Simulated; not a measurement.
# The vacancy V_F in MgF2 (P4_2/mnm) at charge −1, part 2 of 2

Aim: the structure, spin and electronic states of V_F in MgF2 (P4_2/mnm) with charge −1. The model is a cell of 96 host atoms with 1 F taken out.

Plane-wave PAW DFT, PBEsol; relaxation and single points of a defect supercell at fixed charge in a uniform background.

So far: The structure; Geometry, PBEsol.

### 3. Levels and charges at this geometry

Level of this step: plane-wave PAW DFT, PBEsol; single point of a charged defect supercell on the structure relaxed with PBEsol; PAW set soft_1.

The relaxed structure is kept and the sampling changed to a 2×2×2 shifted mesh. This run also reports how far each state near the gap is spread.

The sampling is now a 2×2×2 shifted mesh.

Input file qm1.point/input.yaml:

```yaml
crystal:
  checkpoint: "../qm1.relax.run"
  host: checkpoint
total_charge: -1
basis:
  ecutwfc: 420
  xc_grid: 2
hamiltonian:
  xc: pbesol
  pseudopotentials: { kind: paw, paw: { folder: soft_1 }, xc_functional: pbe }
kpoints:
  mp_grid: { grid: [2, 2, 2], shift: [0.5, 0.5, 0.5] }
scf:
  occupations: { method: fermi_dirac, width: 0.01 }
  max_iter: 100
output:
  forces: true
  eigenvalues: true
  charged_corrections:
    epsilon: [2.03, 2.03, 2.06]
    static_epsilon: [5.73, 5.73, 4.84]
    defect_position: [0.5, 0.5, 0.651731]
  eigenstates: { localisation: true }
  populations: true
  band_densities: [{ bands: [v1, v1] }, { bands: [c1, c1] }]
  write_density: true
  write_potential: true
  volumetric_format: npy
  elf: true
checkpoint:
  read: "../qm1.relax.run"
  write: "../qm1.point.run"
  compress: false
  write_wavefunctions: false
  write_every: 100000
```

Command:

```sh
dft run input.yaml --threads 4 --pin off --max-ram 15073MiB --backend cpu --events-out ev --progress --plain --runs-dir out
```

Numbers of over 12 decimals in the logs are rounded to 6 here.

The program printed:

```text
[...]
crystal.checkpoint: the structure is that of <dir>, a `relax` run, at its step 6: its result, under pbesol at a charge of -1 e; 95 atoms read, 0 with a starting moment; crystal.structure_sha256 for this input is
[...]
Crystal: 95 atoms, lattice volume = 1055.056 Å³
Basis set: ecut = 420 eV, 20593 PW (Γ), exchange–correlation on 150×150×180 points (8 copies of the dense FFT grid, shifted against one another)
Bands: 476, of which v1, the nominal top of the filled ones, is band 381 counted from 1 (380 counted from 0)
Symmetry: 1 space group operations
[...]
k-points: 4 of 8 (time reversal used)
[...]
SCF iter   6: F=-111761.818537 eV  HF=-111761.818537 eV  |F-HF|=3.31e-8  |Δ(HF+E_count)|=   2.82e-8  Δρ=3.35e-6  dr2=7.67e-8  ethr=1.31e-11  ⟨swp⟩=14.8  Hψ=14424  notcnv=0
SCF 1 converged in 6 iterations: F = -111761.818537 eV  dr2 = 7.67e-8
[...]
SCF converged after 6 iterations
Free energy (F): -111761.818537 eV
[...]
Internal energy: -111761.818537 eV  (E = F + TS)
E sigma→0 (E₀):  -111761.818537 eV
Fermi energy:    8.626956 eV
[...]
--- Forces (eV/Å), atoms counted from 1 ---
  atom   1  Mg    -0.00393540    -0.00549733     0.00931387
  atom   2  Mg     0.00591669     0.00760636     0.01055904
  [... 11 atoms left out ...]
  atom  14  Mg    -0.03231584    -0.03448127     0.07088110
  [... 5 atoms left out ...]
  atom  20  F     -0.02499771     0.00109804    -0.02241793
  [... 22 atoms left out ...]
  atom  43  F      0.02402058    -0.00957382    -0.02063111
  atom  44  F      0.02764598    -0.01119098     0.01432070
  [... 26 atoms left out ...]
  atom  71  F     -0.01384028     0.02678180    -0.02336214
  atom  72  F     -0.01075940     0.02638632     0.01540704
  [... 6 atoms left out ...]
  atom  79  F     -0.02915228    -0.00328133     0.02010430
  [... 5 atoms left out ...]
  atom  85  Mg    -0.03730137    -0.03506086    -0.06574585
  [... 1 atom left out ...]
  atom  87  Mg     0.06418958     0.06525574     0.00549130
  [... 1 atom left out ...]
  atom  89  F      0.03775118     0.03909558    -0.00071447
  [... 6 atoms left out ...]
  max |Σ_I F_I| component: 7.98e-6 eV/Å
[...]
F Makov-Payne    = n/a  (the rows are of the electrons' constant alone; dft place-levels tells what screens the charge)
[...]
--- Band table (eV) ---
[...]
[... further k-points left out ...]
--- Löwdin populations: 95 sites ---
  site symbol       q [e]
     0     Mg      8.3465
     1     Mg      8.3470
  [... 11 atoms left out ...]
    13     Mg      8.6795
  [... 5 atoms left out ...]
    19      F      7.7857
  [... 22 atoms left out ...]
    42      F      7.7848
    43      F      7.7848
  [... 26 atoms left out ...]
    70      F      7.7848
    71      F      7.7848
  [... 6 atoms left out ...]
    78      F      7.7857
  [... 5 atoms left out ...]
    84     Mg      8.6774
  [... 1 atom left out ...]
    86     Mg      8.7792
  [... 1 atom left out ...]
    88      F      7.7925
  [... 6 atoms left out ...]
  spilling = 0.004774 (of n_electrons = 762.000000)
--- Band densities, each state counted as filled ---
  window                                       electrons  max residual (eV)  cut levels
  bands: [v1, v1]                               2.000000             1.4e-9           0
  bands: [c1, c1]                               2.000000             1.7e-4           0
```

Wall time 3.2 min (4 threads of Arm Neoverse V2, shared host); peak memory 8 GiB.

Reading the cycles: dr2 is the Hartree energy of the density residual (eV), the measure of convergence; HF is the Harris–Foulkes estimate of the energy, which meets the free energy F at convergence.

Under PBEsol at a 2×2×2 shifted mesh the largest force component on this structure is 0.07 eV/Å.

States next to the filling edge at the first k-point, on the run's own zero (eigenstates.tsv). The participation number counts the atoms that a state is spread over, of 95; bands count from 0.

```csv
spin,band,energy (eV),occupation,participation,largest share on,share
both,375,1.823,2.00,32.2,F20,0.07
both,376,1.857,2.00,22.8,F89,0.15
both,377,1.909,2.00,22.6,F89,0.11
both,378,1.986,2.00,8.3,F77,0.30
both,379,2.113,2.00,26.0,F77,0.15
both,380,7.714,2.00,7.8,Mg87,0.23
both,381,9.479,0.00,86.3,Mg87,0.03
both,382,10.666,0.00,85.0,F21,0.02
both,383,10.872,0.00,51.6,F42,0.05
both,384,11.020,0.00,53.5,Mg14,0.05
both,385,11.135,0.00,60.0,F30,0.03
```

Under PBEsol at the first k-point of a 2×2×2 shifted mesh, the highest filled state is spread over 8 of 95 atoms, and the lowest empty one, 1.77 eV above it, is spread over 86 of 95 atoms.

Löwdin populations of the atoms near the centre, and their excess over far atoms of the same element, which can also hold differences between inequivalent host sites (the log counts sites from 0):

```csv
atom,distance from the centre (Å),electrons,excess
Mg87,1.73,8.779,0.432
Mg14,1.85,8.679,0.333
Mg85,1.85,8.677,0.331
F89,2.61,7.792,0.015
F71,2.87,7.785,0.007
F72,2.87,7.785,0.007
F43,2.88,7.785,0.007
F44,2.88,7.785,0.007
```

Smooth density of the highest filled band in the ac plane at fractional y = 0.500, through the centre, with atoms of F and Mg within 0.45 Å of it.

Values in Å⁻³, 13 rows by 16 columns, each cell a mean:
```
0.00 0.00 0.00 0.00 0.00 0.00 0.00 0.00 0.00 0.00 0.00 0.00 0.00 0.00 0.00 0.00
0.00 0.00 0.00 0.02 0.01 0.00 0.00 0.03 0.03 0.00 0.00 0.00 0.00 0.00 0.00 0.00
0.00 0.00 0.00 0.00 0.00 0.02 0.03 0.03 0.05 0.00 0.00 0.00 0.00 0.00 0.00 0.00
0.00 0.00 0.00 0.00 0.01 0.04 0.09 0.12 0.08 0.03 0.00 0.00 0.00 0.00 0.00 0.00
0.00 0.00 0.00 0.00 0.02 0.01 0.07 0.14 0.15 0.10 0.03 0.01 0.02 0.00 0.00 0.00
0.00 0.00 0.00 0.00 0.01 0.01 0.01 0.04 0.08 0.09 0.05 0.01 0.01 0.00 0.00 0.00
0.00 0.00 0.00 0.00 0.00 0.00 0.00 0.01 0.02 0.02 0.02 0.01 0.00 0.00 0.00 0.00
0.00 0.00 0.00 0.00 0.00 0.00 0.00 0.00 0.00 0.00 0.00 0.03 0.00 0.00 0.00 0.00
0.00 0.00 0.00 0.00 0.00 0.00 0.00 0.00 0.00 0.00 0.00 0.00 0.00 0.00 0.00 0.00
0.00 0.00 0.00 0.00 0.00 0.00 0.00 0.00 0.00 0.00 0.00 0.00 0.00 0.00 0.00 0.00
0.00 0.00 0.00 0.00 0.00 0.00 0.00 0.00 0.00 0.00 0.00 0.00 0.00 0.00 0.00 0.00
0.00 0.00 0.00 0.00 0.00 0.00 0.00 0.00 0.00 0.00 0.00 0.00 0.00 0.00 0.00 0.00
0.00 0.00 0.00 0.00 0.00 0.00 0.00 0.00 0.00 0.00 0.00 0.00 0.00 0.00 0.00 0.00
```
Columns run along a (11.1 Å), rows up along c (13.1 Å). Atoms in or near the plane, at fractional coordinates: F at (0.28, 0.13), F at (0.27, 0.62), Mg at (0.00, 0.00), F at (0.00, 0.35), F at (0.22, 0.37), F at (0.00, 0.15), Mg at (0.00, 0.50), F at (0.00, 0.85), F at (0.22, 0.88), F at (0.00, 0.65), F at (0.78, 0.13), F at (0.78, 0.62), Mg at (0.50, 0.00), F at (0.50, 0.35) and more.

Smooth density of the lowest empty band in the ac plane at fractional y = 0.500, through the centre, with atoms of F and Mg within 0.45 Å of it.

Ten even steps from '_' (0.02 × 1e-2 Å⁻³) to '@' (2.26 × 1e-2 Å⁻³), each cell a mean:
```
______________________________________________________________
__________..--..__________________________::::________________
..__________----____________--++..________..++--__________..==
**..________________________::##++__________________________**
..______________________________..____________________________
______________________....::....______________________________
______________________..::----::::..__________________________
::____________________....::------::..______________________==
**::__________..::______..::--------::..________..__________::
______________..==::________..::----::....______::--__________
________________________________..::::....____________________
____________________________________....______________________
______________________________________________________________
____________..________________________________________________
..__________--==..__________..______________--::____________..
@@==__________....__________::%%++__________..::..__________--
::--__________________....____..--..__________________________
__________......____....______________________________________
______....________....______________....______________________
--____....__________________--**..____..__________________..++
%%--____..____::==::________..####..____..____----__________--
________________----______..____________..____::**--____..____
________________________________________....__________________
..____________________________..____..______..________________
```
Columns run along a (11.1 Å), rows up along c (13.1 Å). Atoms in or near the plane, at fractional coordinates: F at (0.28, 0.13), F at (0.27, 0.62), Mg at (0.00, 0.00), F at (0.00, 0.35), F at (0.22, 0.37), F at (0.00, 0.15), Mg at (0.00, 0.50), F at (0.00, 0.85), F at (0.22, 0.88), F at (0.00, 0.65), F at (0.78, 0.13), F at (0.78, 0.62), Mg at (0.50, 0.00), F at (0.50, 0.35) and more.

Electrostatic potential energy in the ac plane at fractional y = 0.500, through the centre, with atoms of F and Mg within 0.45 Å of it. With pseudopotentials it is smooth inside the atoms' cores, unlike the true potential.

Ten even steps from '_' (-46 eV) to '@' (11 eV), each cell a mean:
```
____==%%@@@@@@@@@@@@@@@@@@%%++..__..**%%@@@@@@@@@@@@@@@@@@##::
**++**%%%%==--**@@@@@@@@@@@@%%##++++##%%**--==##@@@@@@@@@@%%##
==%%%%@@@@++::..==@@@@@@@@**----**%%@@@@%%--..::**@@@@@@%%==::
__--%%@@@@@@##++++%%@@@@@@%%--__..++@@@@@@@@**==++%%@@@@@@++..
==--##@@@@@@@@@@@@@@@@%%%%@@%%**==++%%@@@@@@@@@@@@@@@@%%%%@@##
@@%%@@@@@@@@@@@@@@@@@@@@@@@@@@@@@@@@@@@@@@@@@@@@@@@@@@@@@@@@@@
%%@@%%%%@@@@@@@@@@@@@@@@@@@@@@@@@@@@%%@@@@@@@@@@@@@@@@@@@@####
--##@@%%%%@@%%%%@@@@@@@@@@@@@@@@@@@@%%%%@@@@%%%%@@@@@@@@%%==..
__::##@@@@@@##--::++@@@@@@@@@@@@@@@@@@@@@@@@**::::**@@@@@@##::
**++##@@@@@@@@++::::++%%%%##**##@@@@@@@@@@@@%%++..::**%%%%%%##
++%%@@@@@@@@@@@@%%****%%%%==____--##@@@@@@@@@@@@##**##%%**--::
__::##@@@@@@@@@@@@@@@@@@@@**..____::##@@@@@@@@@@@@@@@@@@##::__
____--%%@@@@@@@@@@@@@@@@@@@@##==..::**%%@@@@@@@@@@@@@@@@@@##::
**++**%%%%====**@@@@@@@@@@@@%%%%%%##%%%%##++++%%@@@@@@@@@@%%%%
==##%%@@@@**::..==%%@@@@@@**----**@@@@@@%%--..::##@@@@@@%%==--
__::##@@@@@@##====##@@%%@@%%--__..++@@@@@@%%++--==%%@@@@@@**..
==--**@@@@@@@@@@@@@@@@%%%%%%%%**==++%%@@@@@@@@@@@@@@@@%%%%@@##
@@%%@@@@@@@@@@@@@@@@@@@@@@@@@@@@@@@@@@@@@@@@@@@@@@@@@@@@@@@@@@
%%@@%%%%@@@@@@@@@@@@@@@@@@%%##%%@@@@%%%%@@@@@@@@@@@@@@@@@@####
--**%%%%%%@@%%%%%%@@@@@@@@**::..==%%%%%%%%@@%%%%@@@@@@@@%%==..
__::##@@@@@@##--::==%%@@@@@@++....==%%@@@@@@++::--##@@@@@@##::
**++##@@@@@@@@**::..==%%%%%%%%##++**@@@@@@@@%%==..::##%%%%%%##
++%%@@@@@@@@@@@@%%****%%%%++::--**%%@@@@@@@@@@@@##**##%%**--::
__::##@@@@@@@@@@@@@@@@@@%%++______++%%@@@@@@@@@@@@@@@@@@##..__
```
Columns run along a (11.1 Å; values clipped at the 3rd and 97th percentile), rows up along c (13.1 Å). Atoms in or near the plane, at fractional coordinates: F at (0.28, 0.13), F at (0.27, 0.62), Mg at (0.00, 0.00), F at (0.00, 0.35), F at (0.22, 0.37), F at (0.00, 0.15), Mg at (0.00, 0.50), F at (0.00, 0.85), F at (0.22, 0.88), F at (0.00, 0.65), F at (0.78, 0.13), F at (0.78, 0.62), Mg at (0.50, 0.00), F at (0.50, 0.35) and more.

From the caveats of place-levels on the PBEsol run of this state at a 2×2×2 shifted mesh, each cut to its opening words:

- charge −1: its alignment with the host at atomic sites is doubtful: the mean over the far sites moves by -0.0577 eV from their farther parts to their nearer, more than [...]

### 4. Results

| Item | Value |
| --- | --- |
| charge | −1 |
| total moment | none, the run has no spin polarisation |
| energy gained in the first finished relaxation of this state as set up | 1.40 eV, from the randomly displaced start |
| largest displacement from the ideal sites | 0.26 Å |
| atoms nearest to the centre | Mg 1.73, Mg 1.85, Mg 1.85, F 2.61, F 2.87, F 2.87, F 2.88, F 2.88, F 2.89, F 2.89, F 2.89, F 2.89 Å |
| correction by place-levels, image charge and alignment (PBEsol) | 0.42 eV |
| highest filled state at the first k-point | spread over 8 of 95 atoms |
| lowest empty state at the first k-point | 1.77 eV above it, spread over 86 of 95 atoms |

**Reading.** At charge −1 the cell relaxes by 1.40 eV from its start (a figure that depends in part on that start) in its first finished relaxation; after the last one (PBEsol) atoms stand up to 0.26 Å from the ideal sites; at the first k-point the highest filled state is spread over 8 of 95 atoms and the lowest empty one lies 1.77 eV above it. place-levels (PBEsol) holds charge −1 at 0 μB, and puts (0/−1) at 6.33 eV above the valence top, with a gap of 6.89 eV. The energy fell by 1.403 eV from the randomly displaced start; against the sites as typed, Mg87 ends farthest off, by 0.26 Å, once the mean shift is taken out. Against a neutral run at the same places, place-levels reads the difference in charge as narrow (1.10 Å where it is widest against the cell, wide from 1.55 Å); the carrier so read can be that of either run. What this leaves open: PBEsol makes the gap too small and tends to spread out bound carriers.

[Logs are printed without paths, hosts, clocks, repeated set-up lines and the standing remarks that a program may print on its own settings, such as how far it seeks lower states.]

[Hosts, paths, dates, database ids (printed as entryN), source tags and the programs' standing remarks are cut or masked in the printed files.]

[A defect's name tells the site on which it was built; relaxed atoms can leave that site.]

[For some hosts the program warned that the k-mesh of the response run may be too coarse for force constants and the static dielectric constant; such warnings are not shown here.]
